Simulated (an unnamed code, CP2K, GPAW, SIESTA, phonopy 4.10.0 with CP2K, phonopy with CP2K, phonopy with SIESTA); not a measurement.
# GaN (P6_3mc): zone-centre modes from displaced atoms, part 2 of 4

Is this structure of GaN (P6_3mc) stable at the zone centre, and do the programs agree?

unnamed code; DFT PBE, scalar-relativistic, plane waves, PAW (first level; the others are named where they enter).

So far. Step 2 (A first look): A gap of 2.0 eV opens on this mesh, so the crystal is taken as an insulator; the start stands at 7.3 GPa. Step 4 (Tight relaxation): The pressure is down to 0.001 GPa, small enough for phonons.

The database entry behind the starting cell differs from later determinations by our own check (about 0.3 % short, ideal inner coordinate), so it need not match the best structure at ambient conditions.

## 5. Linear response in the unnamed code

Linear response needs no supercell and no finite shift, so it serves as the reference. The response to a field is asked too, for the Born charges and infrared strengths.

Input file input.yaml:

```yaml
crystal:
  lattice:
    - [3.218372839, 0.0, 0.0]
    - [-1.6091864195, 2.7871926375, 0.0]
    - [0.0, 0.0, 5.2431525377]
  atoms:
    - { symbol: Ga, position: [0.3333333333, 0.6666666667, -0.0008644883] }
    - { symbol: Ga, position: [0.6666666667, 0.3333333333, 0.4991355117] }
    - { symbol: "N", position: [0.3333333333, 0.6666666667, 0.3758644883] }
    - { symbol: "N", position: [0.6666666667, 0.3333333333, 0.8758644883] }
kpoints:
  mp_grid: { grid: [9, 9, 6] }
hamiltonian:
  xc: pbe
scf:
  occupations: { method: fixed }
output:
  eigenvalues: true
phonons:
  method: dfpt
  dielectric: true
  rigid_motions: translations
```

Command:

```bash
$ dft run input.yaml --threads 4 --pin off --max-ram 9216MiB --backend cpu --events-out ev --progress --plain --runs-dir out
```

Numbers of over 12 decimals in the logs are rounded to 6 here.

The program printed:

```text
[...]
Crystal: 4 atoms, lattice volume = 47.032 Å³
Basis set: ecut = 420 eV, 941 PW (Γ), exchange–correlation on 48×48×72 points (8 copies of the dense FFT grid, shifted against one another)
Bands: 22, of which v1, the nominal top of the filled ones, is band 18 counted from 1 (17 counted from 0)
Symmetry: 12 space group operations
k-points: 140 of 486 (irreducible under 2 space group operations, time reversal used)
[...]
SCF iter   1: F=—  HF=-8335.836650 eV  |F-HF|=—  |Δ(HF+E_count)|=         —  Δρ=8.74e-4  dr2=2.46e-4  ethr=1.77e-3  ⟨swp⟩=4.0  Hψ=10727  notcnv=0  defer=105
[...]
SCF iter   8: F=-8335.837356 eV  HF=-8335.837356 eV  |F-HF|=1.82e-11  |Δ(HF+E_count)|=  5.31e-10  Δρ=2.00e-7  dr2=1.92e-11  ethr=1.00e-12  ⟨swp⟩=5.6  Hψ=18808  notcnv=0
SCF 1 converged in 8 iterations: F = -8335.837356 eV  dr2 = 1.92e-11
[...]
NSCF: frozen V_eff on 4 k-points
DFPT response loops at Γ: preconditioner auto → Resta (q_TF=auto, 2.609 Å⁻¹)  ε∞=5.9 (no band partly filled); β = 1.00, the filter's whole step (`scf.mixing.beta` (0.50) is not read by the response loops at its default; to damp them type it under 1.00, their step now; it binds the ground state too); Broyden in place of MSR1
── the response to a field inside a basis, on 14×14×8 k-points: an SCF that follows is theirs, and a resumed run solves both again ──
Bands: 19, of which v1, the nominal top of the filled ones, is band 18 counted from 1 (17 counted from 0)
k-points: 224 of 1568 (irreducible under 4 space group operations, time reversal used)
[...]
Eigensolver: Dense (224 Hₖ)
SCF iter   1: F=—  HF=-8335.836171 eV  |F-HF|=—  |Δ(HF+E_count)|=         —  Δρ=4.80e-4  dr2=2.78e-5  ethr=1.00e-1
[...]
SCF iter   5: F=-8335.836188 eV  HF=-8335.836188 eV  |F-HF|=2.49e-9  |Δ(HF+E_count)|=   1.50e-7  Δρ=4.30e-6  dr2=5.94e-9  ethr=1.05e-10
SCF 1 converged in 5 iterations: F = -8335.836188 eV  dr2 = 5.94e-9
[...]
WARN: field response: ε∞ stands inside a basis, on 14×14×8 points; the force constants stand on the 9×9×6 k-mesh, whose period is 10.80 times the interband length at k = (0.0000, 0.0000, 0.0000), direct gap 1.710 eV, under 14: take them and everything formed from them as unconverged, and compare with a denser kpoints.mp_grid
SCF converged after 8 iterations
Free energy (F): -8335.837356 eV
[...]
Internal energy: -8335.837356 eV  (E = F + TS)
E sigma→0 (E₀):  -8335.837356 eV
Fermi energy:    9.261120 eV
[...]
--- Band table (eV; the first three rows and the last of 140) ---
  k-point 0: bands = [... 14 lower, 8.2655, 9.2249, 9.2611, 9.2611, 10.9715, 13.3284, 18.2817, 18.9971]
  k-point 1: bands = [... 14 lower, 8.3291, 8.3976, 9.1916, 9.1916, 11.6778, 13.3825, 18.0914, 19.0313]
  k-point 2: bands = [... 14 lower, 8.5049, 8.5049, 9.0033, 9.0033, 12.6723, 13.4691, 17.6991, 18.1316]
  k-point 139: bands = [... 14 lower, 6.4321, 6.4321, 7.5744, 7.5744, 14.8741, 14.8741, 17.0422, 17.0422]
--- Phonons (Γ-DFPT): 4 representative perturbations + reference, on 140 of 486 k-points (Σ response iterations 14) ---
  k mesh reduced under 2 symmetry operations, with k and −k counted as one. Each operation leaves every solved perturbation unchanged. A smaller set is not considered because the run solves the response to a homogeneous field
  ASR residual: 4.832e-5 → 0.000e0 eV/Å²; symmetrization residual: 1.818e-5 eV/Å²
  ASR residual per site (eV/Å²): 4.83e-5 4.83e-5 4.57e-5 4.57e-5
  Γ frequencies (cm⁻¹): 0.00 0.00 0.00 136.22 136.22 319.14 501.09 524.20 524.20 531.72 531.72 656.22
  ε∞ (high-frequency dielectric tensor):
        5.953696     0.000000    -0.000000
        0.000000     5.953696     0.000000
        0.000000     0.000000     6.140079
  ε⁰ (static dielectric tensor: ions relaxed, cell fixed):
       10.493593    -0.000000    -0.000000
       -0.000000    10.493593     0.000000
       -0.000000     0.000000    11.663622
  ε⁰ − ε∞ (ionic part):
        4.539898    -0.000000    -0.000000
       -0.000000     4.539898     0.000000
       -0.000000     0.000000     5.523543
  softest optical mode at Γ: 136.22 cm⁻¹; the repairs (sum rule, projections) moved no ω² at Γ by more than (2.26 cm⁻¹)²
  Born effective charges Z* (e; rows j = field, columns β = displacement):
    site 0:
         2.63703    0.00000    0.00000
        -0.00000    2.63703    0.00000
         0.00000   -0.00000    2.78048
    site 1:
         2.63703    0.00000    0.00000
         0.00000    2.63703    0.00000
         0.00000   -0.00000    2.78048
    site 2:
        -2.63703   -0.00000   -0.00000
        -0.00000   -2.63703   -0.00000
        -0.00000    0.00000   -2.78048
    site 3:
        -2.63703   -0.00000   -0.00000
        -0.00000   -2.63703   -0.00000
        -0.00000    0.00000   -2.78048
  Z* charge neutrality: 2.680e-3 e pre-enforcement
  solved inside a basis spanned on kpoints, on 14×14×8 k-points, its susceptibility summed on 18×18×10: ε∞ is read to err by 2.5e-2, Z* by 1.8e-2 e (field_mesh: kpoints solves on kpoints); Z* is corrected for what the basis lacks
  optical modes at Γ without the LO–TO term, one row a degenerate level:
      ω (cm⁻¹)  modes    IR ((D/Å)²/amu)
        136.22      2             0.0000
        319.14      1             0.0000
        501.09      1            30.5838
        524.20      2            55.0190
        531.72      2             0.0000
        656.22      1             0.0000
  optical modes at Γ + LO–TO along q̂ = [1.0000, 0.0000, 0.0000]:
      ω (cm⁻¹)  modes    IR ((D/Å)²/amu)
        136.22      2             0.0000
        319.14      1             0.0000
        501.09      1            30.5838
        524.20      1            27.5095
        531.72      2             0.0000
        656.22      1             0.0000
        695.94      1            27.5095
  optical modes at Γ + LO–TO along q̂ = [0.0000, 1.0000, 0.0000]:
      ω (cm⁻¹)  modes    IR ((D/Å)²/amu)
        136.22      2             0.0000
        319.14      1             0.0000
        501.09      1            30.5838
        524.20      1            27.5095
        531.72      2             0.0000
        656.22      1             0.0000
        695.94      1            27.5095
  optical modes at Γ + LO–TO along q̂ = [0.0000, 0.0000, 1.0000]:
      ω (cm⁻¹)  modes    IR ((D/Å)²/amu)
        136.22      2             0.0000
        319.14      1             0.0000
        524.20      2            55.0190
        531.72      2             0.0000
        656.22      1             0.0000
        690.64      1            30.5838
```

The job ended after 38 s (4 threads of Intel Xeon Platinum 8488C (Sapphire Rapids), shared host; peak memory 1.5 GiB).

Worked out from the results:

| Property | Result |
| --- | --- |
| sum-rule residual before enforcement | 4.83e-5 eV/Å² |
| miss of the charge sum rule | 0.002680 e |
| estimated error of the dielectric tensor | 0.02461 |
| estimated error of the Born charges | 0.01810 e |
| highest optical zone-centre mode (no LO-TO term) | 656.2 cm⁻¹ |
| lowest optical zone-centre mode | 136.2 cm⁻¹ |
| mean high-frequency dielectric constant | 6.016 |
| largest Born charge in size (third of the trace) | 2.685 e |
| mean static dielectric constant | 10.88 |
| highest mode moved by the LO-TO term | 695.9 cm⁻¹ |

No LO-TO term; unit eigenvectors of the mass-weighted matrix. Modes at Γ, with each element's share of the kinetic energy:

| mode | frequency (cm⁻¹) | Ga % | N % |
| --- | --- | --- | --- |
| 1 | 0.0 | 83 | 17 |
| 2 | 0.0 | 83 | 17 |
| 3 | 0.0 | 83 | 17 |
| 4 | 136.2 | 89 | 11 |
| 5 | 136.2 | 89 | 11 |
| 6 | 319.1 | 100 | 0 |
| 7 | 501.1 | 17 | 83 |
| 8 | 524.2 | 17 | 83 |
| 9 | 524.2 | 17 | 83 |
| 10 | 531.7 | 11 | 89 |
| 11 | 531.7 | 11 | 89 |
| 12 | 656.2 | 0 | 100 |

Displacements in mode 4 (136.2 cm⁻¹), the largest set to 1:
```
Ga1  0.00  1.00  0.00
Ga2  0.00 -1.00  0.00
N3   0.00 -0.80  0.00
N4   0.00  0.80  0.00
```

Displacements in mode 6 (319.1 cm⁻¹), the largest set to 1:
```
Ga1  0.00  0.00  1.00
Ga2  0.00  0.00 -1.00
N3   0.00  0.00  0.09
N4   0.00  0.00 -0.09
```

Transverse modes. Lines of the infrared spectrum (strongest = 100):

| position (cm⁻¹) | label | IR intensity ((D/Å)²/amu), degenerate modes summed, relative |
| --- | --- | --- |
| 136 | E2 | 0.0 |
| 319 | B1 | 0.0 |
| 501 | A1 | 56 |
| 524 | E1 | 100 |
| 532 | E2 | 0.0 |
| 656 | B1 | 0.0 |

The lowest optical mode at Γ lies at 136 cm⁻¹.

## 6. Relaxing the atoms, GPAW PBE dzp

The cell is kept, and the atoms are brought to rest at this level, so that the force constants belong to its own geometry. Atomic orbitals (dzp) on a grid make a smaller and less complete basis than plane waves.

This step: DFT PBE, scalar-relativistic, numerical atomic orbitals (dzp), GPAW PAW setups (GPAW 26.7.0).

Input file relax.py:

```python
import os
import numpy as np
from ase.io import read, write
from gpaw import GPAW, FermiDirac
from ase.constraints import FixSymmetry
from ase.optimize import BFGS

def calculator(label):
    return GPAW(mode='lcao', basis='dzp', h=0.14, xc='PBE', kpts={'size': (9, 9, 6), 'gamma': True},
                occupations=FermiDirac(0.01), convergence={'density': 1e-7}, maxiter=200, txt=label + '.txt')

atoms = read('POSCAR')
atoms.set_constraint(FixSymmetry(atoms, symprec=1e-3))
atoms.calc = calculator('relax')
opt = BFGS(atoms, trajectory='relax.traj')
if not opt.run(fmax=0.002, steps=80):
    raise RuntimeError('relaxation not converged')
print('cell', atoms.cell.cellpar().round(4), 'volume per atom', round(atoms.get_volume() / len(atoms), 4))
```

Input file POSCAR:

```
Ga N 
 1.0000000000000000
     3.2183728390198172   -0.0000000000288673    0.0000000000000000
    -1.6091864194849090    2.7871926374554410   -0.0000000000000000
     0.0000000000000000    0.0000000000000000    5.2431525377207340
 Ga  N  
   2   2
Direct
  0.3333333333333333  0.6666666666666665 -0.0008644883178010
  0.6666666666666666  0.3333333333333334  0.4991355116821989
  0.3333333333333333  0.6666666666666665  0.3758644883178011
  0.6666666666666666  0.3333333333333334  0.8758644883178011
```

Command:

```bash
$ mpirun -n 4 gpaw python relax.py
```

The program printed:

```text
[clock times left out]
Step          Energy          fmax
BFGS:    0      -23.120214        0.035031
```

The run was cut off at its time limit.

The time allotted to this level ran out, so this level gives no phonons.

## 7. Atoms to rest in the given cell, CP2K PBE DZVP-MOLOPT-SR-GTH

The cell is kept, and the atoms are brought to rest at this level, so that the force constants belong to its own geometry. Gaussian orbitals (DZVP-MOLOPT-SR-GTH) carry the states and a plane-wave grid the density; both limit the forces.

This step: DFT PBE, Gaussian and plane waves, DZVP-MOLOPT-SR-GTH basis, GTH pseudopotentials (CP2K 2026.2).

Input file relax.py:

```python
import os
import numpy as np
from ase.io import read, write
from ase.units import Rydberg
from ase.calculators.cp2k import CP2K
from ase.constraints import FixSymmetry
from ase.optimize import BFGS

INP = '''&FORCE_EVAL
 &DFT
  &XC
   &XC_FUNCTIONAL PBE
   &END
  &END
  &MGRID
   REL_CUTOFF 60
  &END
  &QS
   EPS_DEFAULT 1E-12
  &END
  &KPOINTS
   SCHEME MONKHORST-PACK 9 9 6
   GAMMA_CENTERED T
  &END
  &SCF
   EPS_SCF 2E-8
   SCF_GUESS ATOMIC
   ADDED_MOS 8
   &DIAGONALIZATION
   &END
   &MIXING
    METHOD BROYDEN_MIXING
    ALPHA 0.2
    NBUFFER 10
   &END
   &SMEAR
    METHOD FERMI_DIRAC
    ELECTRONIC_TEMPERATURE 300
   &END
  &END
 &END
&END'''

def calculator(label):
    return CP2K(command='mpirun -n 4 cp2k.psmp -s', label=label, xc=None, basis_set='DZVP-MOLOPT-SR-GTH', basis_set_file='BASIS_MOLOPT',
                potential_file='GTH_POTENTIALS', pseudo_potential='GTH-PBE', cutoff=1200 * Rydberg, max_scf=200,
                stress_tensor=False, print_level='MEDIUM', inp=INP)

atoms = read('POSCAR')
atoms.set_constraint(FixSymmetry(atoms, symprec=1e-3))
atoms.calc = calculator('relax')
opt = BFGS(atoms, trajectory='relax.traj')
if not opt.run(fmax=0.002, steps=80):
    raise RuntimeError('relaxation not converged')
print('cell', atoms.cell.cellpar().round(4), 'volume per atom', round(atoms.get_volume() / len(atoms), 4))
```

POSCAR is that of step 6.

Command:

```bash
$ python relax.py
```

The program printed:

```text
[clock times left out]
Step          Energy          fmax
BFGS:    0    -4602.574348        0.007913
BFGS:    1    -4602.574350        0.005829
BFGS:    2    -4602.574353        0.001730
cell [  3.2184   3.2184   5.2432  90.      90.     120.    ] volume per atom 11.7581
```

Hardly anything moved in the relaxation; the energy changed by under 0.2 meV an atom.

The free energy falls by 0.0 meV an atom, and the optimiser's largest gradient ends at 0.002 eV/Å.

## 8. Forces on displaced atoms, CP2K PBE DZVP-MOLOPT-SR-GTH

At the zone centre all cells move alike, so single atoms of the unit cell are moved, by 0.01 Å along the few directions that symmetry leaves unlike.

Input file forces.py:

```python
import os
import numpy as np
from ase.io import read, write
from ase.units import Rydberg
from ase.calculators.cp2k import CP2K
from glob import glob

INP = '''&FORCE_EVAL
 &DFT
  &XC
   &XC_FUNCTIONAL PBE
   &END
  &END
  &MGRID
   REL_CUTOFF 60
  &END
  &QS
   EPS_DEFAULT 1E-12
  &END
  &KPOINTS
   SCHEME MONKHORST-PACK 9 9 6
   GAMMA_CENTERED T
  &END
  &SCF
   EPS_SCF 2E-8
   SCF_GUESS ATOMIC
   ADDED_MOS 8
   &DIAGONALIZATION
   &END
   &MIXING
    METHOD BROYDEN_MIXING
    ALPHA 0.2
    NBUFFER 10
   &END
   &SMEAR
    METHOD FERMI_DIRAC
    ELECTRONIC_TEMPERATURE 300
   &END
  &END
 &END
&END'''

def calculator(label):
    return CP2K(command='mpirun -n 4 cp2k.psmp -s', label=label, xc=None, basis_set='DZVP-MOLOPT-SR-GTH', basis_set_file='BASIS_MOLOPT',
                potential_file='GTH_POTENTIALS', pseudo_potential='GTH-PBE', cutoff=1200 * Rydberg, max_scf=200,
                stress_tensor=False, print_level='MEDIUM', inp=INP)

forces = []
for name in sorted(glob('POSCAR-*')):
    atoms = read(name, format='vasp')
    atoms.calc = calculator(name.replace('POSCAR', 'disp'))
    forces.append(atoms.get_forces())
    print(name, 'energy', round(atoms.get_potential_energy(), 6), 'eV  largest force', round(float(abs(forces[-1]).max()), 5), 'eV/A', flush=True)
    atoms.calc.close()
np.save('forces.npy', np.array(forces))
```

Input file POSCAR:

```
Ga N 
 1.0000000000000000
     3.2183727978933327    0.0000000000000000    0.0000000000000000
    -1.6091863989466664    2.7871926018244269    0.0000000000000000
     0.0000000000000000    0.0000000000000000    5.2431524999999990
 Ga  N  
   2   2
Direct
  0.3333333333333333  0.6666666666666666 -0.0008241000000000
  0.6666666666666666  0.3333333333333333  0.4991759000000000
  0.3333333333333333  0.6666666666666666  0.3757898000000000
  0.6666666666666666  0.3333333333333333  0.8757898000000000
```

Input file displace.py:

```python
import phonopy
from phonopy.interface.calculator import read_crystal_structure, write_supercells_with_displacements

cell, info = read_crystal_structure('POSCAR', interface_mode='vasp')
ph = phonopy.Phonopy(cell, supercell_matrix=[1, 1, 1], primitive_matrix='P')
ph.generate_displacements(distance=0.01)
write_supercells_with_displacements('vasp', ph.supercell, ph.supercells_with_displacements)
ph.save('phonopy_disp.yaml')
print(len(ph.supercells_with_displacements), 'displaced supercells of', len(ph.supercell), 'atoms')
```

Command:

```bash
$ python displace.py
$ python forces.py
```

The program printed:

```text
POSCAR-001 energy -4602.573486 eV  largest force 0.16347 eV/A
POSCAR-002 energy -4602.573514 eV  largest force 0.15856 eV/A
POSCAR-003 energy -4602.573547 eV  largest force 0.14478 eV/A
POSCAR-004 energy -4602.573554 eV  largest force 0.1476 eV/A
```

Numbers from this step:

* net force left over, by displaced cell: 0.00152, 0.00697, 0.00574, 0.00417 eV/Å

The largest force components lie between 0.14 and 0.16 eV/Å.

## 9. Force constants by phonopy, CP2K PBE DZVP-MOLOPT-SR-GTH

Forces over shifts give the constants, symmetry fills in the rest, and the drift of the forces is removed so that the acoustic modes vanish at Γ.

Input file phonons.py:

```python
import numpy as np
import phonopy

ph = phonopy.load('phonopy_disp.yaml', produce_fc=False, is_nac=False)
f = np.load('forces.npy')
ph.forces = f - f.mean(axis=1, keepdims=True)
ph.produce_force_constants()
ph.symmetrize_force_constants()
ph.run_qpoints([[0, 0, 0]])
print('THz', np.round(ph.qpoints.frequencies[0], 3))
ph.set_irreps([0, 0, 0], degeneracy_tolerance=0.05)
ph.show_irreps()
```

Command:

```bash
$ python phonons.py
```

The program printed:

```text
THz [ 0.     0.     0.     3.948  3.948  9.661 15.337 16.008 16.008 16.3
 16.3   20.021]

-------------------------------
  Irreducible representations
-------------------------------
q-point: [0. 0. 0.]
Point group: 6mm
Point group at q-point: 6mm

Original rotation matrices:

     1         2         3         4         5         6
 --------  --------  --------  --------  --------  --------
  1  0  0   1 -1  0   0 -1  0  -1  0  0  -1  1  0   0  1  0
  0  1  0   1  0  0   1 -1  0   0 -1  0  -1  0  0  -1  1  0
  0  0  1   0  0  1   0  0  1   0  0  1   0  0  1   0  0  1

     7         8         9        10        11        12
 --------  --------  --------  --------  --------  --------
  0  1  0   1  0  0   1 -1  0   0 -1  0  -1  0  0  -1  1  0
  1  0  0   1 -1  0   0 -1  0  -1  0  0  -1  1  0   0  1  0
  0  0  1   0  0  1   0  0  1   0  0  1   0  0  1   0  0  1

Transformation matrix:

 1.000  0.000  0.000
 0.000  1.000  0.000
 0.000  0.000  1.000

Rotation matrices after transformation matrix:

     E        C6        C3        C2        C3        C6
 --------  --------  --------  --------  --------  --------
  1  0  0   1 -1  0   0 -1  0  -1  0  0  -1  1  0   0  1  0
  0  1  0   1  0  0   1 -1  0   0 -1  0  -1  0  0  -1  1  0
  0  0  1   0  0  1   0  0  1   0  0  1   0  0  1   0  0  1

    sgd       sgv       sgd       sgv       sgd       sgv
 --------  --------  --------  --------  --------  --------
  0  1  0   1  0  0   1 -1  0   0 -1  0  -1  0  0  -1  1  0
  1  0  0   1 -1  0   0 -1  0  -1  0  0  -1  1  0   0  1  0
  0  0  1   0  0  1   0  0  1   0  0  1   0  0  1   0  0  1

Character table:

  1 (  -0.000): Not found. Try adjusting tolerance value in IRREPS.
    ( 3,   0.0) ( 2,   0.0) ( 0,   0.0) ( 1, 180.0) ( 0,   0.0) ( 2,   0.0)
    ( 1,   0.0) ( 1,   0.0) ( 1,   0.0) ( 1,   0.0) ( 1,   0.0) ( 1,   0.0)

  4 (   3.948): E2
    ( 2,   0.0) ( 1, 180.0) ( 1, 180.0) ( 2,   0.0) ( 1, 180.0) ( 1, 180.0)
    ( 0,   0.0) ( 0,   0.0) ( 0,   0.0) ( 0,   0.0) ( 0,   0.0) ( 0,   0.0)

  6 (   9.661): B1
    ( 1,   0.0) ( 1, 180.0) ( 1,   0.0) ( 1, 180.0) ( 1,   0.0) ( 1, 180.0)
    ( 1, 180.0) ( 1,   0.0) ( 1, 180.0) ( 1,   0.0) ( 1, 180.0) ( 1,   0.0)

  7 (  15.337): A1
    ( 1,   0.0) ( 1,   0.0) ( 1,   0.0) ( 1,   0.0) ( 1,   0.0) ( 1,   0.0)
    ( 1,   0.0) ( 1,   0.0) ( 1,   0.0) ( 1,   0.0) ( 1,   0.0) ( 1,   0.0)

  8 (  16.008): E1
    ( 2,   0.0) ( 1,   0.0) ( 1, 180.0) ( 2, 180.0) ( 1, 180.0) ( 1,   0.0)
    ( 0,   0.0) ( 0,   0.0) ( 0,   0.0) ( 0,   0.0) ( 0,   0.0) ( 0,   0.0)

 10 (  16.300): E2
    ( 2,   0.0) ( 1, 180.0) ( 1, 180.0) ( 2,   0.0) ( 1, 180.0) ( 1, 180.0)
    ( 0,   0.0) ( 0,   0.0) ( 0,   0.0) ( 0,   0.0) ( 0,   0.0) ( 0,   0.0)

 12 (  20.021): B1
    ( 1,   0.0) ( 1, 180.0) ( 1,   0.0) ( 1, 180.0) ( 1,   0.0) ( 1, 180.0)
    ( 1, 180.0) ( 1,   0.0) ( 1, 180.0) ( 1,   0.0) ( 1, 180.0) ( 1,   0.0)
```

Numbers from this step:

```yaml
highest_optical_zone_centre_mode_no_lo_to_term: 667.8 cm⁻¹
lowest_optical_zone_centre_mode: 131.7 cm⁻¹
```

No LO-TO term; unit eigenvectors of the mass-weighted matrix. Modes at Γ, with each element's share of the kinetic energy:

| mode | frequency (cm⁻¹) | Ga % | N % |
| --- | --- | --- | --- |
| 1 | 0.0 | 83 | 17 |
| 2 | 0.0 | 83 | 17 |
| 3 | 0.0 | 83 | 17 |
| 4 | 131.7 | 89 | 11 |
| 5 | 131.7 | 89 | 11 |
| 6 | 322.3 | 100 | 0 |
| 7 | 511.6 | 17 | 83 |
| 8 | 534.0 | 17 | 83 |
| 9 | 534.0 | 17 | 83 |
| 10 | 543.7 | 11 | 89 |
| 11 | 543.7 | 11 | 89 |
| 12 | 667.8 | 0 | 100 |

The highest optical mode goes from 656 cm⁻¹ in the first level to 668 cm⁻¹ in the same cell.

[end of part 2 of 4]

[Host names and launcher messages were left out of these logs when they were recorded.]

[Logs are printed without paths, hosts, clocks, repeated set-up lines and the standing remarks that a program may print on its own settings, such as how far it seeks lower states.]

[Hosts, paths, dates, database ids (printed as entryN), source tags and the programs' standing remarks are cut or masked in the printed files.]
